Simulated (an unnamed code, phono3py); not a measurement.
**AlAs (F-43m): thermal conductivity with phono3py**

The second- and third-order constants of AlAs come from an earlier supercell run; what does phono3py make of them?

What experiment has found for this phase:
- thermal conductivity 98 W/m/K near room temperature (given in “Combining the AFLOW GIBBS and Elastic Libraries to efficiently and robustly screen thermo-mechanical properties of solids”, 2017, arXiv:1611.05714)

Method: DFT LDA, scalar-relativistic, plane waves, PAW; phono3py on the unnamed code's force constants, in phono3py 4.10.0.

### Step 1. Starting point

Symmetry: F-43m, No. 216, cubic system. Conventional cell: a = 5.629 Å, b = 5.629 Å, c = 5.629 Å, α = 90.00°, β = 90.00°, γ = 90.00°. Nearest to Al lie 4 As at 2.44 Å. Nearest to As lie 4 Al at 2.44 Å. Farther neighbours are not listed.

### Step 2. Relaxation-time solution

The base run: each mode relaxes on its own with natural isotopes, and rates are split into normal and umklapp parts.

Contents of phono3py.yaml:

```yaml
phono3py:
  version: "4.10.0"
  frequency_unit_conversion_factor: 15.633302
  symmetry_tolerance: 1.00000e-05

physical_unit:
  atomic_mass: "AMU"
  length: "angstrom"

space_group:
  type: "F-43m"
  number: 216
  Hall_symbol: "F -4 2 3"

primitive_matrix:
- [  1.000000000000000,  0.000000000000000,  0.000000000000000 ]
- [  0.000000000000000,  1.000000000000000,  0.000000000000000 ]
- [  0.000000000000000,  0.000000000000000,  1.000000000000000 ]

supercell_matrix:
- [   3,   0,   0 ]
- [   0,   3,   0 ]
- [   0,   0,   3 ]

# [primitive_cell block left out]
unit_cell:
  lattice:
  - [     0.000000000000000,     2.814544499800000,     2.814544499800000 ] # a
  - [     2.814544499800000,     0.000000000000000,     2.814544499800000 ] # b
  - [     2.814544499800000,     2.814544499800000,     0.000000000000000 ] # c
  points:
  - symbol: Al # 1
    coordinates: [  0.000000000000000,  0.000000000000000,  0.000000000000000 ]
    mass: 26.981538
    reduced_to: 1
  - symbol: As # 2
    coordinates: [  0.250000000000000,  0.250000000000000,  0.250000000000000 ]
    mass: 74.921595
    reduced_to: 2

# [supercell block left out]
phonon_supercell_matrix:
- [   6,   0,   0 ]
- [   0,   6,   0 ]
- [   0,   0,   6 ]

# [phonon_primitive_cell block left out]
# [phonon_supercell block left out]
nac:
  born_effective_charge:
  - # 1 (Al)
    - [  2.148061507413876,  0.000000000000000,  0.000000000000000 ]
    - [  0.000000000000000,  2.148061507413876,  0.000000000000000 ]
    - [  0.000000000000000,  0.000000000000000,  2.148061507413876 ]
  - # 2 (As)
    - [ -2.148061507413876,  0.000000000000000,  0.000000000000000 ]
    - [  0.000000000000000, -2.148061507413876,  0.000000000000000 ]
    - [  0.000000000000000,  0.000000000000000, -2.148061507413876 ]
  dielectric_constant:
    - [  9.442739924587883,  0.000000000000000,  0.000000000000000 ]
    - [  0.000000000000000,  9.442739924587887,  0.000000000000000 ]
    - [  0.000000000000000,  0.000000000000000,  9.442739924587887 ]
  unit_conversion_factor: 14.399645
```

The run is started by

```bash
phono3py phono3py.yaml --mesh 19 19 19 --br --isotope --nu --ts 100 150 200 300 400 500 600 800
```

Output:

```text
Rust backend (phonors) using rayon (4 threads).
Running in phono3py.load mode.
Spglib version 2.8.0
----------------------------- General settings -----------------------------
Run mode: conductivity-RTA
HDF5 data compression filter: gzip
Crystal structure was read from "phono3py.yaml".
Supercell (dim): [3 3 3]
Phonon supercell (dim-fc2): [6 6 6]
Primitive matrix:
  [1. 0. 0.]
  [0. 1. 0.]
  [0. 0. 1.]
Spacegroup: F-43m (216)
Use -v option to watch primitive cell, unit cell, and supercell structures.
NAC parameters were read from "phono3py.yaml".
fc3 was read from "fc3.hdf5".
fc2 was read from "fc2.hdf5".
----------------------------- Force constants ------------------------------
Max drift of fc3: 0.00000000 (zzz) 0.00000000 (zzz) 0.00000000 (zzz)
Max drift of fc2: -0.00000000 (zz) -0.00000000 (zz)
--------------------------- Calculation settings ---------------------------
Non-analytical term correction (NAC): True
NAC unit conversion factor:  14.39964
BZ integration: Tetrahedron-method
Temperature:  100.0  150.0  200.0  300.0  400.0 ... 800.0
Cutoff frequency: 0.01
Mesh sampling: [ 19 19 19 ]
Generating grid system ... [ 19 19 19 ]
fc3-r2q-transformation over three atoms: True
--------------------------- Phonon calculations ----------------------------
Use NAC by Gonze et al. (no real space sum in current implementation)
  PRB 50, 13035(R) (1994), PRB 55, 10355 (1997)
  G-cutoff distance: 1.17, Number of G-points: 307, Lambda: 0.37
Running harmonic phonon calculations...
-------------------- Lattice thermal conductivity (RTA) --------------------
Running heat capacity calculations...
Running velocity calculations...
Running isotope scattering calculations with tetrahedron method...
======================= Grid point 0 (1/220) =======================
q-point: ( 0.00  0.00  0.00)
Boundary mean free path (millimeter): 1000.000
Mass variance parameters: 0.00e+00 0.00e+00
Number of triplets: 220
Frequency     group velocity (x, y, z)     |gv|
   0.000   (   0.000    0.000    0.000)    0.000
   0.000   (   0.000    0.000    0.000)    0.000
   0.000   (   0.000    0.000    0.000)    0.000
  10.751   (   0.000    0.000    0.000)    0.000
  10.751   (   0.000    0.000    0.000)    0.000
  10.751   (  -0.000    0.000    0.000)    0.000
======================= Grid point 1 (2/220) =======================
q-point: ( 0.05  0.00  0.00)
Boundary mean free path (millimeter): 1000.000
Mass variance parameters: 0.00e+00 0.00e+00
Number of triplets: 670
Frequency     group velocity (x, y, z)     |gv|
   0.469   ( -16.473   16.473   16.473)   28.532
   0.469   ( -16.473   16.473   16.473)   28.532
   1.026   ( -36.046   36.046   36.046)   62.433
  10.732   (   1.357   -1.357   -1.357)    2.350
  10.732   (   1.357   -1.357   -1.357)    2.350
  11.825   (   0.619   -0.619   -0.619)    1.072
[217 grid points left out]
======================= Grid point 1647 (220/220) =======================
q-point: (-0.26  0.47  0.21)
Boundary mean free path (millimeter): 1000.000
Mass variance parameters: 0.00e+00 0.00e+00
Number of triplets: 1810
Frequency     group velocity (x, y, z)     |gv|
   3.641   (  10.204    4.464   -0.000)   11.138
   3.959   (  -5.458    1.109    0.000)    5.570
   5.819   (   0.379   -2.165    0.000)    2.198
  10.024   (   4.691   -0.371   -0.000)    4.705
  10.118   (  -3.026    5.749   -0.000)    6.497
  10.262   (  -4.230   -8.715    0.000)    9.687
=================== End of collection of collisions ===================
----------- Thermal conductivity (W/m-k) with tetrahedron method -----------
#  T(K)        xx         yy         zz         yz         xz         xy
  100.0     300.965    300.965    300.965     -0.000     -0.000      0.000
  150.0     169.614    169.614    169.614     -0.000     -0.000      0.000
  200.0     119.645    119.645    119.645     -0.000     -0.000      0.000
  300.0      76.516     76.516     76.516     -0.000     -0.000      0.000
  400.0      56.616     56.616     56.616     -0.000      0.000      0.000
  500.0      45.022     45.022     45.022     -0.000      0.000      0.000
  600.0      37.400     37.400     37.400     -0.000      0.000      0.000
  800.0      27.963     27.963     27.963     -0.000      0.000      0.000

Thermal conductivity related properties were written into
"kappa-m191919.hdf5".
Summary of calculation was written in "phono3py.yaml".
```

It took 40 s on 4 threads of Arm Neoverse V2, shared host; peak memory 0.29 GiB.

This step gave:

- κ at 300 K: 76.52 W/m/K
- κ xx, yy, zz at 300 K: 76.52, 76.52, 76.52 W/m/K
- normal share of three-phonon scattering at 300 K: 0.392

W/m/K. Kappa, by row:

| T (K) | xx | yy | zz | yz | xz | xy |
| --- | --- | --- | --- | --- | --- | --- |
| 100 | 301 | 301 | 301 | 0 | 0 | 0 |
| 150 | 169.6 | 169.6 | 169.6 | 0 | 0 | 0 |
| 200 | 119.6 | 119.6 | 119.6 | 0 | 0 | 0 |
| 300 | 76.52 | 76.52 | 76.52 | 0 | 0 | 0 |
| 400 | 56.62 | 56.62 | 56.62 | 0 | 0 | 0 |
| 500 | 45.02 | 45.02 | 45.02 | 0 | 0 | 0 |
| 600 | 37.4 | 37.4 | 37.4 | 0 | 0 | 0 |
| 800 | 27.96 | 27.96 | 27.96 | 0 | 0 | 0 |

Table of lattice thermal conductivity, xx by temperature:

| temperature (K) | lattice thermal conductivity, xx (W/m/K) |
| --- | --- |
| 100 | 301 |
| 150 | 170 |
| 200 | 120 |
| 300 | 76.5 |
| 400 | 56.6 |
| 500 | 45.0 |
| 600 | 37.4 |
| 800 | 28.0 |

Table of mean scattering rate at 300 K by frequency:

| frequency (THz) | normal (1/ps) | umklapp (1/ps) |
| --- | --- | --- |
| 0.25 | 0.00105 | 9.1e-5 |
| 0.74 | 0.00266 | 3.2e-4 |
| 1.23 | 0.00317 | 3.8e-4 |
| 1.73 | 0.00516 | 0.00296 |
| 2.22 | 0.00642 | 0.011 |
| 2.72 | 0.00779 | 0.0222 |
| 3.21 | 0.00817 | 0.0213 |
| 3.70 | 0.00748 | 0.0149 |
| 4.20 | 0.0185 | 0.027 |
| 4.69 | 0.0673 | 0.0539 |
| 5.19 | 0.0804 | 0.103 |
| 5.68 | 0.0536 | 0.144 |
| 6.17 | 0.0597 | 0.151 |
| 6.67 | - | - |
| 7.16 | - | - |
| 7.66 | - | - |
| 8.15 | - | - |
| 8.64 | - | - |
| 9.14 | - | - |
| 9.63 | - | - |
| 10.13 | 0.0202 | 0.027 |
| 10.62 | 0.0263 | 0.0195 |
| 11.11 | 0.0363 | 0.079 |
| 11.61 | 0.084 | 0.161 |

The base value at 300 K is 76.5 W/(m K).

The lattice thermal conductivity, xx is 76.5 W/m/K at 300 K, going as T^-1.0 above 200 K.

### Step 3. Two programs, one set of constants

This step: DFT LDA, scalar-relativistic, plane waves, PAW (unnamed code).

The unnamed code's figure includes its coherence part. Comparison, by row:

| T (K) | unnamed-code RTA (W/m/K) | phono3py RTA (W/m/K) | difference (%) |
| --- | --- | --- | --- |
| 100 | 303.9 | 301 | -0.95 |
| 150 | 171.2 | 169.6 | -0.93 |
| 200 | 120.8 | 119.6 | -0.99 |
| 300 | 77.25 | 76.52 | -0.94 |
| 400 | 57.17 | 56.62 | -0.96 |
| 500 | 45.48 | 45.02 | -1.01 |
| 600 | 37.79 | 37.4 | -1.03 |
| 800 | 28.27 | 27.96 | -1.1 |

### Step 4. Without isotopes, third order supercell 3×3×3, supercell 6×6×6

Leaving out the isotope term shows how much the natural mass disorder scatters.

This step: DFT LDA, scalar-relativistic, plane waves, PAW; phono3py on the unnamed code's force constants (phono3py 4.10.0).

phono3py.yaml is that of step 2.

The run is started by

```bash
phono3py phono3py.yaml --mesh 19 19 19 --br --ts 100 150 200 300 400 500 600 800
```

Output:

```text
[banner, memory and clock lines left out]
Rust backend (phonors) using rayon (4 threads).
Running in phono3py.load mode.
Spglib version 2.8.0
----------------------------- General settings -----------------------------
Run mode: conductivity-RTA
HDF5 data compression filter: gzip
Crystal structure was read from "phono3py.yaml".
Supercell (dim): [3 3 3]
Phonon supercell (dim-fc2): [6 6 6]
Primitive matrix:
  [1. 0. 0.]
  [0. 1. 0.]
  [0. 0. 1.]
Spacegroup: F-43m (216)
Use -v option to watch primitive cell, unit cell, and supercell structures.
NAC parameters were read from "phono3py.yaml".
fc3 was read from "fc3.hdf5".
fc2 was read from "fc2.hdf5".
----------------------------- Force constants ------------------------------
Max drift of fc3: 0.00000000 (zzz) 0.00000000 (zzz) 0.00000000 (zzz)
Max drift of fc2: -0.00000000 (zz) -0.00000000 (zz)
--------------------------- Calculation settings ---------------------------
Non-analytical term correction (NAC): True
NAC unit conversion factor:  14.39964
BZ integration: Tetrahedron-method
Temperature:  100.0  150.0  200.0  300.0  400.0 ... 800.0
Cutoff frequency: 0.01
Mesh sampling: [ 19 19 19 ]
Generating grid system ... [ 19 19 19 ]
fc3-r2q-transformation over three atoms: True
--------------------------- Phonon calculations ----------------------------
  PRB 50, 13035(R) (1994), PRB 55, 10355 (1997)
  G-cutoff distance: 1.17, Number of G-points: 307, Lambda: 0.37
Running harmonic phonon calculations...
-------------------- Lattice thermal conductivity (RTA) --------------------
Running heat capacity calculations...
Running velocity calculations...
======================= Grid point 0 (1/220) =======================
q-point: ( 0.00  0.00  0.00)
Boundary mean free path (millimeter): 1000.000
Number of triplets: 220
Frequency     group velocity (x, y, z)     |gv|
   0.000   (   0.000    0.000    0.000)    0.000
   0.000   (   0.000    0.000    0.000)    0.000
   0.000   (   0.000    0.000    0.000)    0.000
  10.751   (   0.000    0.000    0.000)    0.000
  10.751   (   0.000    0.000    0.000)    0.000
  10.751   (  -0.000    0.000    0.000)    0.000
======================= Grid point 1 (2/220) =======================
q-point: ( 0.05  0.00  0.00)
Boundary mean free path (millimeter): 1000.000
Number of triplets: 670
Frequency     group velocity (x, y, z)     |gv|
   0.469   ( -16.473   16.473   16.473)   28.532
   0.469   ( -16.473   16.473   16.473)   28.532
   1.026   ( -36.046   36.046   36.046)   62.433
  10.732   (   1.357   -1.357   -1.357)    2.350
  10.732   (   1.357   -1.357   -1.357)    2.350
  11.825   (   0.619   -0.619   -0.619)    1.072
[217 grid points left out]
======================= Grid point 1647 (220/220) =======================
q-point: (-0.26  0.47  0.21)
Boundary mean free path (millimeter): 1000.000
Number of triplets: 1810
Frequency     group velocity (x, y, z)     |gv|
   3.641   (  10.204    4.464   -0.000)   11.138
   3.959   (  -5.458    1.109    0.000)    5.570
   5.819   (   0.379   -2.165    0.000)    2.198
  10.024   (   4.691   -0.371   -0.000)    4.705
  10.118   (  -3.026    5.749   -0.000)    6.497
  10.262   (  -4.230   -8.715    0.000)    9.687
=================== End of collection of collisions ===================
----------- Thermal conductivity (W/m-k) with tetrahedron method -----------
#  T(K)        xx         yy         zz         yz         xz         xy
  100.0     300.965    300.965    300.965     -0.000     -0.000      0.000
  150.0     169.614    169.614    169.614     -0.000     -0.000      0.000
  200.0     119.645    119.645    119.645     -0.000     -0.000      0.000
  300.0      76.516     76.516     76.516     -0.000     -0.000      0.000
  400.0      56.616     56.616     56.616     -0.000      0.000      0.000
  500.0      45.022     45.022     45.022     -0.000      0.000      0.000
  600.0      37.400     37.400     37.400     -0.000      0.000      0.000
  800.0      27.963     27.963     27.963     -0.000      0.000      0.000

Thermal conductivity related properties were written into
"kappa-m191919.hdf5".
Summary of calculation was written in "phono3py.yaml".
```

The job ended after 36 s (4 threads; peak memory 0.29 GiB; 2.3 min of CPU time).

W/m/K. Kappa, by row:

(Unchanged from step 2.)

Nothing changes, since the natural mass variance of these elements is zero or negligible.

### Step 5. Another q-mesh, third order supercell 3×3×3, supercell 6×6×6

The q-mesh of the transport sums changes, with the same scattering terms.

phono3py.yaml is that of step 4.

The run is started by

```bash
phono3py phono3py.yaml --mesh 5 5 5 --br --isotope --ts 100 300 600
```

Output:

```text
[banner, memory and clock lines left out]
Rust backend (phonors) using rayon (4 threads).
Running in phono3py.load mode.
Spglib version 2.8.0
----------------------------- General settings -----------------------------
Run mode: conductivity-RTA
HDF5 data compression filter: gzip
Crystal structure was read from "phono3py.yaml".
Supercell (dim): [3 3 3]
Phonon supercell (dim-fc2): [6 6 6]
Primitive matrix:
  [1. 0. 0.]
  [0. 1. 0.]
  [0. 0. 1.]
Spacegroup: F-43m (216)
Use -v option to watch primitive cell, unit cell, and supercell structures.
NAC parameters were read from "phono3py.yaml".
fc3 was read from "fc3.hdf5".
fc2 was read from "fc2.hdf5".
----------------------------- Force constants ------------------------------
Max drift of fc3: 0.00000000 (zzz) 0.00000000 (zzz) 0.00000000 (zzz)
Max drift of fc2: -0.00000000 (zz) -0.00000000 (zz)
--------------------------- Calculation settings ---------------------------
Non-analytical term correction (NAC): True
NAC unit conversion factor:  14.39964
BZ integration: Tetrahedron-method
Temperature:  100.0  300.0  600.0
Cutoff frequency: 0.01
Mesh sampling: [ 5 5 5 ]
Generating grid system ... [ 5 5 5 ]
fc3-r2q-transformation over three atoms: True
--------------------------- Phonon calculations ----------------------------
  PRB 50, 13035(R) (1994), PRB 55, 10355 (1997)
  G-cutoff distance: 1.17, Number of G-points: 307, Lambda: 0.37
Running harmonic phonon calculations...
-------------------- Lattice thermal conductivity (RTA) --------------------
Running heat capacity calculations...
Running velocity calculations...
Running isotope scattering calculations with tetrahedron method...
======================= Grid point 0 (1/10) =======================
q-point: ( 0.00  0.00  0.00)
Boundary mean free path (millimeter): 1000.000
Mass variance parameters: 0.00e+00 0.00e+00
Number of triplets: 10
Frequency     group velocity (x, y, z)     |gv|
   0.000   (   0.000    0.000    0.000)    0.000
   0.000   (   0.000    0.000    0.000)    0.000
   0.000   (   0.000    0.000    0.000)    0.000
  10.751   (   0.000    0.000    0.000)    0.000
  10.751   (   0.000    0.000    0.000)    0.000
  10.751   (  -0.000    0.000    0.000)    0.000
======================= Grid point 1 (2/10) =======================
q-point: ( 0.20  0.00  0.00)
Boundary mean free path (millimeter): 1000.000
Mass variance parameters: 0.00e+00 0.00e+00
Number of triplets: 19
Frequency     group velocity (x, y, z)     |gv|
   1.569   ( -10.106   10.106   10.106)   17.504
   1.569   ( -10.106   10.106   10.106)   17.504
   3.611   ( -29.412   29.412   29.412)   50.943
  10.546   (   2.436   -2.436   -2.436)    4.219
  10.546   (   2.436   -2.436   -2.436)    4.219
  11.647   (   4.184   -4.184   -4.184)    7.247
[7 grid points left out]
======================= Grid point 40 (10/10) =======================
q-point: ( 0.60  0.40  0.20)
Boundary mean free path (millimeter): 1000.000
Mass variance parameters: 0.00e+00 0.00e+00
Number of triplets: 39
Frequency     group velocity (x, y, z)     |gv|
   3.370   (  -0.000    0.911   12.104)   12.138
   3.843   (  -0.000   14.288    2.010)   14.429
   5.717   (   0.000   -0.368    8.691)    8.698
   9.956   (  -0.000   -0.201   -0.803)    0.828
  10.248   (  -0.000    5.902   -3.953)    7.103
  10.467   (   0.000  -16.952   -4.634)   17.575
=================== End of collection of collisions ===================
----------- Thermal conductivity (W/m-k) with tetrahedron method -----------
#  T(K)        xx         yy         zz         yz         xz         xy
  100.0     196.525    196.525    196.525     -0.000     -0.000      0.000
  300.0      72.909     72.909     72.909     -0.000     -0.000      0.000
  600.0      37.097     37.097     37.097     -0.000     -0.000      0.000

Thermal conductivity related properties were written into
"kappa-m555.hdf5".
Summary of calculation was written in "phono3py.yaml".
```

The job ended after 1.6 s (4 threads; peak memory 0.29 GiB).

Numbers from this step:

```yaml
kappa_at_300_k: 72.91 W/m/K
kappa_xx_yy_zz_at_300_k: 72.91, 72.91, 72.91 W/m/K
```

W/m/K. Kappa, by row:

| T (K) | xx | yy | zz | yz | xz | xy |
| --- | --- | --- | --- | --- | --- | --- |
| 100 | 196.5 | 196.5 | 196.5 | 0 | 0 | 0 |
| 300 | 72.91 | 72.91 | 72.91 | 0 | 0 | 0 |
| 600 | 37.1 | 37.1 | 37.1 | 0 | 0 | 0 |

κ at 300 K goes from 76.5 in the base run to 72.9 W/(m K).

### Step 6. Another q-mesh, third order supercell 3×3×3, supercell 6×6×6 (run 2)

The q-mesh of the transport sums changes, with the same scattering terms.

phono3py.yaml is that of step 5.

The run is started by

```bash
phono3py phono3py.yaml --mesh 7 7 7 --br --isotope --ts 100 300 600
```

Output:

```text
[banner, memory and clock lines left out]
Rust backend (phonors) using rayon (4 threads).
Running in phono3py.load mode.
Spglib version 2.8.0
----------------------------- General settings -----------------------------
Run mode: conductivity-RTA
HDF5 data compression filter: gzip
Crystal structure was read from "phono3py.yaml".
Supercell (dim): [3 3 3]
Phonon supercell (dim-fc2): [6 6 6]
Primitive matrix:
  [1. 0. 0.]
  [0. 1. 0.]
  [0. 0. 1.]
Spacegroup: F-43m (216)
Use -v option to watch primitive cell, unit cell, and supercell structures.
[...]
10.090   (  -0.457    5.673   -0.000)    5.691
  10.458   (  -7.783  -11.890    0.000)   14.210
=================== End of collection of collisions ===================
----------- Thermal conductivity (W/m-k) with tetrahedron method -----------
#  T(K)        xx         yy         zz         yz         xz         xy
  100.0     204.126    204.126    204.126     -0.000      0.000      0.000
  300.0      60.964     60.964     60.964     -0.000      0.000      0.000
  600.0      30.327     30.327     30.327     -0.000      0.000      0.000

Thermal conductivity related properties were written into
"kappa-m777.hdf5".
Summary of calculation was written in "phono3py.yaml".
```

It took 1.7 s on 4 threads; peak memory 0.29 GiB.

This mesh is too coarse for the transport sums: κ at 300 K comes out at 61.0 against 76.5 W/(m K) in the base run.

(Part 1 of 5 ends here.)

[Logs are printed without paths, hosts, clocks, repeated set-up lines and the standing remarks that a program may print on its own settings, such as how far it seeks lower states.]

[Hosts, paths, dates, database ids (printed as entryN), source tags and the programs' standing remarks are cut or masked in the printed files.]

[A step with changed settings may run another functional than the one named; its input shows which.]

[Pressures of single members of a volume series are the stress at the run's cutoff; with an incomplete basis they can lie off −dE/dV of the same runs, and they are not shown converged.]
